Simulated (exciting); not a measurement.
Consider RbAlF4, space group P4/mmm.

```xyz
6
Lattice="3.6586 0.0000 0.0000 0.0000 3.6586 0.0000 0.0000 0.0000 6.3061" Properties=species:S:1:pos:R:3 pbc="T T T"
Rb    1.8293    1.8293    3.1530
Al    0.0000    0.0000    0.0000
F     0.0000    0.0000    4.5593
F     0.0000    0.0000    1.7468
F     0.0000    1.8293    0.0000
F     1.8293    0.0000    0.0000
```

Absorber: atom 2, with 2 F at 1.75 Å and 4 F at 1.83 Å (distorted octahedral, site symmetry 4/mmm). Method: exciting, all-electron LAPW+lo, LDA, exchange and screened direct term (singlet BSE), 4×4×2 shifted k points, 35 conduction bands, |G+q| up to 3 bohr⁻¹, full RPA screening with nempty = 62, Lorentzian half width 0.45 eV.

What does the Al K spectrum look like, and is there a bound core exciton?

Bound core exciton? Yes on this mesh: the first bright state (over 5 % of the brightest) lies at -0.68 eV from the Kohn–Sham onset and at -1.23 eV from the lowest bare transition of its own mesh; weaker or dark states reach down to -2.68 eV. Maxima (height): 2.3 eV (1.00), 4.5 eV (0.82) and 8.4 eV (0.16).

Energy from the Kohn–Sham onset, core level to the lowest empty state found on the meshes used; Im ε in relative units:

```tsv
E (eV)	Im ε
-3.5	0.02
-3.0	0.03
-2.5	0.04
-2.0	0.05
-1.5	0.07
-1.0	0.12
-0.5	0.24
0.0	0.40
0.5	0.54
1.0	0.71
1.5	0.74
2.0	0.92
2.5	0.94
3.0	0.63
3.5	0.47
4.0	0.61
4.5	0.81
5.0	0.52
5.5	0.37
6.0	0.27
6.5	0.18
7.0	0.15
7.5	0.13
8.0	0.15
8.5	0.16
9.0	0.15
9.5	0.14
10.0	0.13
10.5	0.14
11.0	0.13
11.5	0.14
12.0	0.14
12.5	0.13
13.0	0.14
13.5	0.13
14.0	0.11
14.5	0.10
15.0	0.12
15.5	0.13
16.0	0.13
16.5	0.13
17.0	0.12
17.5	0.10
18.0	0.08
18.5	0.07
19.0	0.06
19.5	0.05
20.0	0.05
20.5	0.05
```

With 32 k points the binding energies are rough, and fine structure above the first lines is partly noise of the mesh. Exchange and the short-range direct term aren't converged in the kernel cutoff. The zero comes from the unshifted 4×4×3 ground-state mesh; it is exact only where the band minimum lies on that mesh. The Kohn–Sham onset, 1502 eV, is no photon energy (tabulated edge of the element: 1559 eV): the scale needs a rigid shift. No quasiparticle correction widens the gap or stretches the bands. Vibrations and energy-dependent lifetimes are left out. The structure is a published determination, not relaxed.

Wall times in the study that this comes from, which may hold more runs than are used here (exciting, LDA, LAPW, RbAlF4, 6 atoms), all on 2 MPI ranks of Intel Xeon at 2.50GHz (Skylake/Cascade Lake), shared host:

| run | k-mesh | empty bands | runs | wall time |
| --- | --- | --- | --- | --- |
| SCF | 4×4×3 | – | 2 | 13 to 16 min each |
| core-level BSE | 4×4×2 | 35 | 1 | 59 min |

Each time is that of one step. Some steps read the files of earlier runs, which need not all be listed here.

[Banner, clock and machine lines of the logs are left out without a mark of their own.]

[Logs are printed without paths, hosts, clocks, repeated set-up lines and the standing remarks that a program may print on its own settings, such as how far it seeks lower states.]

[Hosts, paths, dates, database ids (printed as entryN), source tags and the programs' standing remarks are cut or masked in the printed files.]
